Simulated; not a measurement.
# Angle-resolved view of monolayer T-ZrS2, part 2 of 3

How far below the vacuum do the levels of monolayer T-ZrS2 lie, and where along the normal do they sit?

DFT, PBEsol, plane-wave PAW, default files, scalar-relativistic (the session's first sound run).

So far, ionisation potential, upper face (eV): step 2 (relaxation) 6.37.

## 3. Layer-resolved bands, DOS and potential (continued)

A(k,E), middle over k along the path and E. Zero: valence-band maximum.

Ten even steps from '_' (0.00 eV⁻¹) to '@' (2.33 eV⁻¹), each cell a mean:
```
____..::::::--====::::______..--::::::______________________
______________________________________________..____________
::==++++====--::____________________..--**%%@@%%%%@@%%++--::
**==--::________::::..________..::======--..________..::++**
--------====--::..__..........::--..____________________----
________..::--==++++****++****==..__________________::::____
______________________..::..____..::::::::........::________
____________________________________________....____________
____________________________________________________________
__________________....______......__________________________
________________..............____..............____________
____..__________..______________________________..........__
==----::::::..____________________________________..::::--==
____..............::::------::::::::::----::::--::::....____
::........::--==--::::______::::::::::........____........::
........::......::::::::::::::::::..::::________________....
__________________________________________....__......______
____________________________________________________________
____________________________________________________________
____________________________________________________________
____________________________________________________________
____________________________________________________________
```
Columns: k along the path (Å⁻¹) from 0 to 2.73; rows upwards: E (eV) from -7.18 to 4.86.

Peaks of A(k,E) at the labelled points: for each region the eleven nearest the zero at most, each over 6 % of that point's highest, and the highest may be left out; weight and spread sum the levels within three half widths or 0.3 eV, so near peaks share levels. Peaks of the spectral function, the first 40 of 62 rows:

| point | weight on | E (eV) | A (1/eV) | weight near the peak | rms spread of levels (eV) |
| --- | --- | --- | --- | --- | --- |
| K | total | -3.36 | 12.9 | 3 | 0.076 |
| K | total | -3.22 | 7.398 | 3 | 0.076 |
| K | total | -1.88 | 12.9 | 3 | 0.123 |
| K | total | -1.62 | 6.801 | 3 | 0.123 |
| K | total | 2.38 | 6.209 | 1 | 0 |
| K | total | 3.18 | 12.62 | 2 | 0 |
| K | top | -3.36 | 3.627 | 0.894 | 0.078 |
| K | top | -3.22 | 2.423 | 0.894 | 0.078 |
| K | top | -1.88 | 3.495 | 0.927 | 0.129 |
| K | top | -1.62 | 2.596 | 0.927 | 0.129 |
| K | top | 2.38 | 0.569 | 0.091 | 0 |
| K | top | 3.18 | 1.612 | 0.256 | 0 |
| K | middle | -3.36 | 2.38 | 0.477 | 0.065 |
| K | middle | -3.22 | 0.856 | 0.477 | 0.065 |
| K | middle | -1.88 | 3.668 | 0.632 | 0.073 |
| K | middle | -1.62 | 0.477 | 0.632 | 0.073 |
| K | middle | 2.38 | 3.284 | 0.529 | 0 |
| K | middle | 3.18 | 7.063 | 1.12 | 0 |
| Γ | total | -3.88 | 6.265 | 1 | 0 |
| Γ | total | -2.7 | 12.62 | 2 | 0 |
| Γ | total | -0.92 | 6.417 | 1 | 0 |
| Γ | total | 0 | 12.67 | 2 | 0 |
| Γ | total | 1.62 | 12.53 | 2 | 0 |
| Γ | total | 2.58 | 6.269 | 1 | 0 |
| Γ | top | -3.88 | 1.522 | 0.243 | 0 |
| Γ | top | -2.7 | 2.513 | 0.398 | 0 |
| Γ | top | -0.92 | 1.856 | 0.289 | 0 |
| Γ | top | 0 | 4.724 | 0.747 | 0 |
| Γ | top | 1.62 | 1.045 | 0.166 | 0 |
| Γ | top | 2.58 | 1.474 | 0.236 | 0 |
| Γ | middle | -3.88 | 2.299 | 0.367 | 0 |
| Γ | middle | -2.7 | 4.318 | 0.684 | 0 |
| Γ | middle | -0.92 | 1.042 | 0.162 | 0 |
| Γ | middle | 0 | 0.63 | 0.098 | 0 |
| Γ | middle | 1.62 | 6.767 | 1.083 | 0 |
| Γ | middle | 2.58 | 1.582 | 0.251 | 0 |
| M | total | -4.42 | 6.385 | 1 | 0 |
| M | total | -2.84 | 6.574 | 1 | 0 |
| M | total | -2.48 | 7.315 | 2 | 0.065 |
| M | total | -2.36 | 7.282 | 2 | 0.065 |

The DOS has structure finer than the step of the table below, so its rows give means over 1 eV, whole bins alone (the curve runs from -28.8 to 5.94 eV). Peaks (eV: height): total -26.8: 20.2, -11.4: 7.13, -3.2: 5.15, -2.5: 6.17; S 3p -3.2: 3.67, -2.4: 4.09, -1.2: 3.83, -0.6: 2.69; S 3s -11.4: 6.10; Zr 4d -2.5: 1.90, 1.8: 2.02, 3.6: 3.54, 5.2: 1.78; Zr 5s -12.1: 0.276, -11.8: 0.304, -3.7: 0.166, -3.2: 0.167.

* holds the states left over by the projection beside any projected weight of its own. DOS against E, zero at the valence-band maximum; means over each step; values in states/eV/cell:

| E (eV) | total | S 3p | S 3s | Zr 4d | Zr 5s | Zr 5p* | Zr 4p |
| --- | --- | --- | --- | --- | --- | --- | --- |
| -28 | 0 | 0 | 0 | 0 | 0 | 0 | 0 |
| -27 | 5.88 | 0.0865 | 0.0309 | 0.00815 | 0.00883 | 0 | 5.74 |
| -26 | 0.120 | 0.00130 | 1.3e-4 | 9.2e-5 | 6.0e-5 | 0 | 0.119 |
| -25 | 0 | 0 | 0 | 0 | 0 | 0 | 0 |
| -24 | 0 | 0 | 0 | 0 | 0 | 0 | 0 |
| -23 | 0 | 0 | 0 | 0 | 0 | 0 | 0 |
| -22 | 0 | 0 | 0 | 0 | 0 | 0 | 0 |
| -21 | 0 | 0 | 0 | 0 | 0 | 0 | 0 |
| -20 | 0 | 0 | 0 | 0 | 0 | 0 | 0 |
| -19 | 0 | 0 | 0 | 0 | 0 | 0 | 0 |
| -18 | 0 | 0 | 0 | 0 | 0 | 0 | 0 |
| -17 | 0 | 0 | 0 | 0 | 0 | 0 | 0 |
| -16 | 0 | 0 | 0 | 0 | 0 | 0 | 0 |
| -15 | 0 | 0 | 0 | 0 | 0 | 0 | 0 |
| -14 | 0 | 0 | 0 | 0 | 0 | 0 | 0 |
| -13 | 0.0417 | 5.0e-4 | 0.0252 | 1.0e-4 | 0.0157 | 8.8e-5 | 0 |
| -12 | 1.63 | 0.0178 | 1.20 | 0.157 | 0.240 | 0.0148 | 0 |
| -11 | 2.33 | 0.0145 | 2.02 | 0.219 | 0.0413 | 0.0378 | 0 |
| -10 | 0 | 0 | 0 | 0 | 0 | 0 | 0 |
| -9 | 0 | 0 | 0 | 0 | 0 | 0 | 0 |
| -8 | 0 | 0 | 0 | 0 | 0 | 0 | 0 |
| -7 | 0 | 0 | 0 | 0 | 0 | 0 | 0 |
| -6 | 0 | 0 | 0 | 0 | 0 | 0 | 0 |
| -5 | 0.0157 | 0.00943 | 1.3e-4 | 0.00412 | 0.00185 | 1.6e-4 | 0 |
| -4 | 1.56 | 0.980 | 0.0408 | 0.396 | 0.122 | 0.0201 | 0 |
| -3 | 3.62 | 2.47 | 0.0641 | 0.933 | 0.0807 | 0.0658 | 0 |
| -2 | 3.42 | 2.45 | 0.0880 | 0.792 | 0.0288 | 0.0606 | 0 |
| -1 | 2.90 | 2.57 | 0.0290 | 0.228 | 0.0107 | 0.0622 | 0 |
| 0 | 0.490 | 0.461 | 0.00153 | 0.0192 | 6.6e-4 | 0.00765 | 0 |
| 1 | 0.626 | 0.140 | 0.0120 | 0.441 | 0.0114 | 0.0222 | 0 |
| 2 | 1.84 | 0.362 | 0.0106 | 1.39 | 0.0146 | 0.0664 | 0 |
| 3 | 2.41 | 0.484 | 0.00412 | 1.83 | 0.0152 | 0.0760 | 0 |
| 4 | 1.22 | 0.147 | 0.00791 | 0.997 | 0.0392 | 0.0311 | 0 |
| 5 | 2.58 | 0.790 | 0.105 | 1.34 | 0.0100 | 0.341 | 0 |

Sums over each group's atoms; a table of it gives point samples, which can step over narrow peaks. Table of DOS of the group by E, zero at the valence-band maximum; values in states/eV:

| E (eV) | layer 1: S 3p | layer 3: S 3p | layer 2: Zr 4d | layer 1: S 3s | layer 3: S 3s | layer 2: Zr 5s | layer 2: Zr 4p |
| --- | --- | --- | --- | --- | --- | --- | --- |
| -14 | 0 | 0 | 0 | 0 | 0 | 0 | 0 |
| -12 | 0.00783 | 0.00783 | 0.0225 | 0.339 | 0.339 | 0.244 | 0 |
| -10 | 0 | 0 | 0 | 0 | 0 | 0 | 0 |
| -8 | 0 | 0 | 0 | 0 | 0 | 0 | 0 |
| -6 | 0 | 0 | 0 | 0 | 0 | 0 | 0 |
| -4 | 0.451 | 0.451 | 0.365 | 0.0172 | 0.0172 | 0.131 | 0 |
| -2 | 1.31 | 1.31 | 0.669 | 0.0585 | 0.0585 | 0.0288 | 0 |
| 0 | 0.0727 | 0.0727 | 0.00838 | 0 | 0 | 1.0e-6 | 0 |
| 2 | 0.191 | 0.191 | 1.51 | 0.00482 | 0.00482 | 0.0138 | 0 |
| 4 | 0.00931 | 0.00931 | 0.160 | 7.8e-5 | 7.8e-5 | 0.00920 | 0 |

Simulated valence spectra by photon energy, shown to 13 eV, since a deeper line would dwarf them at some energies; the 100 % can be that line's tail at the edge; this run's widths, added to any smearing of the DOS itself: Gaussian 0.1 eV, Lorentzian 0.1 eV plus 0.05 an eV of depth. Intensity against binding energy, zero at the valence-band maximum; values in % of the maximum within 13 eV:

| binding energy (eV) | 21.2 eV | 100 eV | 1486.7 eV | 2150 eV | 5414.7 eV |
| --- | --- | --- | --- | --- | --- |
| -1.0 | 0.758 | 1.18 | 0.864 | 0.731 | 0.504 |
| -0.5 | 1.23 | 2.00 | 1.27 | 1.04 | 0.659 |
| 0.0 | 4.27 | 8.27 | 3.97 | 3.05 | 1.58 |
| 0.5 | 28.8 | 60.4 | 26.1 | 19.5 | 9.22 |
| 1.0 | 43.0 | 78.7 | 37.1 | 27.9 | 13.5 |
| 1.5 | 29.1 | 46.6 | 24.3 | 18.6 | 9.41 |
| 2.0 | 59.6 | 75.5 | 46.5 | 35.8 | 18.5 |
| 2.5 | 95.0 | 91.5 | 64.9 | 49.3 | 23.7 |
| 3.0 | 58.5 | 68.1 | 43.7 | 33.6 | 17.4 |
| 3.5 | 56.2 | 59.3 | 41.4 | 32.1 | 17.2 |
| 4.0 | 28.0 | 29.4 | 21.3 | 16.8 | 9.78 |
| 4.5 | 9.63 | 10.1 | 7.60 | 6.07 | 3.71 |
| 5.0 | 2.53 | 2.95 | 2.49 | 2.10 | 1.45 |
| 5.5 | 1.33 | 1.74 | 1.69 | 1.49 | 1.15 |
| 6.0 | 0.855 | 1.29 | 1.44 | 1.32 | 1.10 |
| 6.5 | 0.606 | 1.09 | 1.39 | 1.31 | 1.15 |
| 7.0 | 0.455 | 1.01 | 1.44 | 1.39 | 1.27 |
| 7.5 | 0.356 | 1.03 | 1.59 | 1.56 | 1.47 |
| 8.0 | 0.287 | 1.14 | 1.87 | 1.84 | 1.78 |
| 8.5 | 0.236 | 1.37 | 2.32 | 2.31 | 2.27 |
| 9.0 | 0.198 | 1.82 | 3.11 | 3.11 | 3.08 |
| 9.5 | 0.169 | 2.69 | 4.61 | 4.62 | 4.60 |
| 10.0 | 0.145 | 4.69 | 7.95 | 7.98 | 7.98 |
| 10.5 | - | 10.8 | 18.0 | 18.1 | 18.1 |
| 11.0 | - | 36.5 | 60.3 | 60.4 | 60.6 |
| 11.5 | - | 57.0 | 95.4 | 95.3 | 95.3 |
| 12.0 | - | 27.7 | 46.6 | 46.9 | 47.8 |
| 12.5 | - | 12.0 | 20.4 | 20.6 | 21.4 |

Maxima picked by a test of local sharpness, so broad peaks and shoulders can be missing; peaks within 0.45 eV of a curve's cut are left out. Valence peaks, by row:

| photon energy (eV) | binding energy (eV) | height (% of the maximum within 13 eV) | main shell | its share (%) |
| --- | --- | --- | --- | --- |
| 21.2 | 3.235 | 71.63 | Zr 4d | 60.11 |
| 21.2 | 2.435 | 100 | Zr 4d | 65.42 |
| 21.2 | 1.185 | 49.81 | S 3p | 68.11 |
| 21.2 | 0.5846 | 31.75 | S 3p | 75.68 |
| 100 | 26.78 | 25.19 | Zr 4p | 94.06 |
| 100 | 11.38 | 60.03 | S 3s | 96.47 |
| 100 | 3.185 | 81.55 | S 3p | 92.52 |
| 100 | 2.385 | 100 | S 3p | 91.98 |
| 100 | 1.185 | 91.48 | S 3p | 97.06 |
| 100 | 0.5346 | 64.56 | S 3p | 98.32 |
| 1487 | 26.78 | 242 | Zr 4p | 99.53 |
| 1487 | 11.38 | 100 | S 3s | 91.58 |
| 1487 | 3.185 | 52.99 | S 3p | 53.2 |
| 1487 | 2.385 | 69.23 | S 3p | 49.63 |
| 1487 | 1.185 | 43.25 | S 3p | 76.7 |
| 1487 | 0.5846 | 28.23 | S 3p | 83.23 |
| 2150 | 26.78 | 258.1 | Zr 4p | 99.6 |
| 2150 | 11.38 | 100 | S 3s | 93.07 |
| 2150 | 3.185 | 40.78 | S 3p | 50.85 |
| 2150 | 2.385 | 52.67 | S 3p | 48 |
| 2150 | 1.185 | 32.69 | S 3p | 74.64 |
| 2150 | 0.5846 | 21.14 | S 3p | 81.76 |
| 5415 | 26.78 | 261.4 | Zr 4p | 99.67 |
| 5415 | 11.38 | 100 | S 3s | 95.34 |
| 5415 | 3.185 | 21.24 | S 3p | 43.29 |
| 5415 | 2.385 | 25.61 | S 3p | 43.77 |
| 5415 | 1.185 | 15.99 | S 3p | 67.65 |
| 5415 | 0.5846 | 9.969 | S 3p | 76.86 |

From the valence-band maximum. Table of planar mean, electrostatic potential by z:

z (Å), planar mean, electrostatic potential (eV) and a bar from the least value:
```
        0        6.4 ##############################
        1        6.4 ##############################
        2        6.4 ##############################
        3        6.4 ##############################
        4        6.4 ##############################
        5        6.4 ##############################
        6        6.0 #############################
        7       -0.8 ###################
        8       -5.7 ############
        9      -13.3 
       10       -5.8 ###########
       11        0.4 #####################
       12        6.1 ##############################
       13        6.4 ##############################
       14        6.4 ##############################
       15        6.4 ##############################
       16        6.4 ##############################
       17        6.4 ##############################
```

The intensity has structure finer than the step of the table below, so its rows give means over 1 eV, whole bins alone (the curve runs from -28.8 to 1.44 eV). Peaks (eV: height): S K-beta -2.4: 99.9; S K-beta, E along x -2.5: 98.2; S K-beta, E along y -2.5: 98.2; S K-beta, E along z -2.3: 108, -1.0: 96.6; S L2,3 -11.4: 99.6.

Shapes are the site's partial DOS without matrix elements, which overweights lines from ligand s bands. Table of intensity by emission energy less the core level's binding energy, zero at the valence-band maximum; means over each step; values in % of the unpolarised maximum:

| emission energy less the core level's binding energy (eV) | S K-beta | S K-beta, E along x | S K-beta, E along y | S K-beta, E along z | S L2,3 | Zr L-beta2 |
| --- | --- | --- | --- | --- | --- | --- |
| -28 | 0.563 | 0.563 | 0.563 | 0.565 | 0.243 | 0.438 |
| -27 | 1.13 | 1.15 | 1.15 | 1.08 | 0.581 | 0.565 |
| -26 | 0.825 | 0.870 | 0.870 | 0.737 | 0.361 | 0.542 |
| -25 | 0.373 | 0.390 | 0.390 | 0.339 | 0.168 | 0.467 |
| -24 | 0.224 | 0.232 | 0.232 | 0.210 | 0.132 | 0.449 |
| -23 | 0.175 | 0.178 | 0.178 | 0.167 | 0.132 | 0.471 |
| -22 | 0.158 | 0.160 | 0.160 | 0.153 | 0.146 | 0.519 |
| -21 | 0.155 | 0.157 | 0.157 | 0.152 | 0.172 | 0.587 |
| -20 | 0.161 | 0.162 | 0.162 | 0.158 | 0.210 | 0.680 |
| -19 | 0.173 | 0.174 | 0.174 | 0.171 | 0.267 | 0.807 |
| -18 | 0.190 | 0.191 | 0.191 | 0.189 | 0.353 | 0.985 |
| -17 | 0.214 | 0.215 | 0.215 | 0.214 | 0.493 | 1.25 |
| -16 | 0.247 | 0.246 | 0.246 | 0.249 | 0.740 | 1.66 |
| -15 | 0.292 | 0.288 | 0.288 | 0.299 | 1.24 | 2.39 |
| -14 | 0.364 | 0.351 | 0.351 | 0.389 | 2.56 | 3.90 |
| -13 | 0.528 | 0.475 | 0.475 | 0.632 | 9.09 | 7.72 |
| -12 | 0.909 | 0.768 | 0.768 | 1.19 | 51.4 | 16.1 |
| -11 | 0.972 | 0.857 | 0.857 | 1.20 | 62.0 | 17.0 |
| -10 | 0.844 | 0.829 | 0.829 | 0.876 | 8.36 | 9.23 |
| -9 | 1.03 | 1.05 | 1.05 | 0.991 | 2.56 | 6.05 |
| -8 | 1.43 | 1.47 | 1.47 | 1.33 | 1.26 | 5.84 |
| -7 | 2.19 | 2.29 | 2.29 | 1.99 | 0.761 | 7.50 |
| -6 | 3.98 | 4.24 | 4.24 | 3.46 | 0.529 | 12.2 |
| -5 | 10.9 | 12.2 | 12.2 | 8.39 | 0.487 | 26.1 |
| -4 | 43.0 | 46.8 | 46.8 | 35.5 | 1.98 | 59.8 |
| -3 | 85.1 | 89.7 | 89.7 | 75.9 | 3.13 | 93.7 |
| -2 | 89.9 | 87.4 | 87.4 | 95.0 | 3.74 | 83.6 |
| -1 | 81.6 | 76.9 | 76.9 | 91.1 | 1.47 | 45.4 |
| 0 | 30.3 | 26.3 | 26.3 | 38.2 | 0.259 | 20.7 |

Table of broadened DOS, unweighted empty DOS by E, zero at the valence-band maximum; read off at these points:

| E (eV) | broadened DOS, unweighted empty DOS (states/eV/cell) |
| --- | --- |
| -0.96 | 0 |
| -0.66 | 0 |
| -0.36 | 0 |
| -0.06 | 0 |
| 0.04 | 1.0e-5 |
| 0.24 | 3.5e-4 |
| 0.54 | 0.0181 |
| 0.84 | 0.223 |
| 1.14 | 0.870 |
| 1.44 | 1.57 |
| 1.74 | 2.03 |
| 1.84 | 2.08 |
| 2.04 | 1.90 |
| 2.34 | 1.55 |
| 2.64 | 1.65 |
| 2.94 | 2.24 |
| 3.24 | 3.00 |
| 3.44 | 3.27 |
| 3.54 | 3.16 |
| 3.84 | 1.56 |
| 4.14 | 0.355 |
| 4.44 | 1.01 |
| 4.74 | 2.24 |
| 5.04 | 2.85 |
| 5.34 | 2.39 |

Recipe: projected DOS times atomic cross section and asymmetry factor (unpolarised light, 54.7° from the beam), occupied states only, Fermi edge at 300 K, a Lorentzian width of 0.1 eV growing by 0.05 eV per eV of binding energy, and a resolution of 0.1 eV. Each atom is damped by exp[−depth/(λ cos θ)], θ = 75° from the normal, λ from the universal curve. Curves are cut 10 eV under the photon energy, above any shell that the free atom's threshold puts out of reach, or at the lower edge of the window: 10.3 eV at 21.2 eV, 28.8 eV at 100 eV, 28.8 eV at 1486.7 eV, 28.8 eV at 2150 eV and 28.8 eV at 5414.7 eV. A star in tables and legends marks shells that hold the states left over by the projection (0.6 % of the filled ones), a stand-in for orbitals that the files don't project on. Matrix elements of the solid and inelastic losses aren't modelled, nor non-dipole terms, which matter above 3 keV.

How the area divides among the shells (%):

| shell | 21.2 eV | 100 eV | 1486.7 eV | 2150 eV | 5414.7 eV |
| --- | --- | --- | --- | --- | --- |
| S 3s | 0.0 | 21.9 | 17.4 | 17.7 | 19.4 |
| S 3p | 45.8 | 62.8 | 11.8 | 8.7 | 4.1 |
| Zr 4p | 0.0 | 12.3 | 62.5 | 67.0 | 72.6 |
| Zr 4d | 54.1 | 2.7 | 7.6 | 5.7 | 2.4 |

Regions along c: top from 10.0 to 14.4 Å, middle from 8.4 to 9.6 Å.

States with weight above 0.08 nearest the zero at K of the zone, within the window kept, -4.4 to 4.9 eV (levels that the program groups as degenerate share a row):

| E (eV) | weight, total | weight, top | weight, middle |
| --- | --- | --- | --- |
| -3.38 | 2.00 | 0.56 | 0.38 |
| -3.21 | 1.00 | 0.34 | 0.10 |
| -1.89 | 2.00 | 0.54 | 0.58 |
| -1.63 | 1.00 | 0.39 | 0.06 |
| 2.38 | 1.00 | 0.09 | 0.53 |
| 3.18 | 2.00 | 0.26 | 1.12 |

States with weight above 0.08 nearest the zero at Γ of the zone, within the window kept, -4.4 to 4.9 eV (levels that the program groups as degenerate share a row):

| E (eV) | weight, total | weight, top | weight, middle |
| --- | --- | --- | --- |
| -3.89 | 1.00 | 0.24 | 0.37 |
| -2.71 | 2.00 | 0.40 | 0.68 |
| -0.92 | 1.00 | 0.29 | 0.16 |
| 0.00 | 2.00 | 0.75 | 0.10 |
| 1.62 | 2.00 | 0.17 | 1.08 |
| 2.57 | 1.00 | 0.24 | 0.25 |

States with weight above 0.08 nearest the zero at M of the zone, within the window kept, -4.4 to 4.9 eV (levels that the program groups as degenerate share a row):

| E (eV) | weight, total | weight, top | weight, middle |
| --- | --- | --- | --- |
| -4.42 | 1.00 | 0.27 | 0.22 |
| -2.85 | 1.00 | 0.34 | 0.14 |
| -2.49 | 1.00 | 0.26 | 0.18 |
| -2.36 | 1.00 | 0.27 | 0.29 |
| -1.22 | 1.00 | 0.31 | 0.20 |
| -0.95 | 1.00 | 0.34 | 0.10 |
| 1.04 | 1.00 | 0.21 | 0.32 |
| 3.45 | 1.00 | 0.02 | 0.81 |
| 3.78 | 1.00 | 0.05 | 0.66 |

The largest force component on a free atom is 0.050 eV/Å, a little over the usual target of 0.03 eV/Å.

Run time: 4.7 s on 4 threads of Arm Neoverse V2, shared host (SCF, states at listed k-points, fields at the nuclei and DOS, PBEsol, ZrS2, 3 atoms, k-mesh 12×12×1, cutoff 420 eV).

(Part 2 of 3 ends here.)

[Logs are printed without paths, hosts, clocks, repeated set-up lines and the standing remarks that a program may print on its own settings, such as how far it seeks lower states.]

[Hosts, paths, dates, database ids (printed as entryN), source tags and the programs' standing remarks are cut or masked in the printed files.]

[Maps of the electrostatic potential energy from the program leave out the sawtooth potential of an applied field or a dipole correction, so their vacuum need not be flat; work functions include it.]
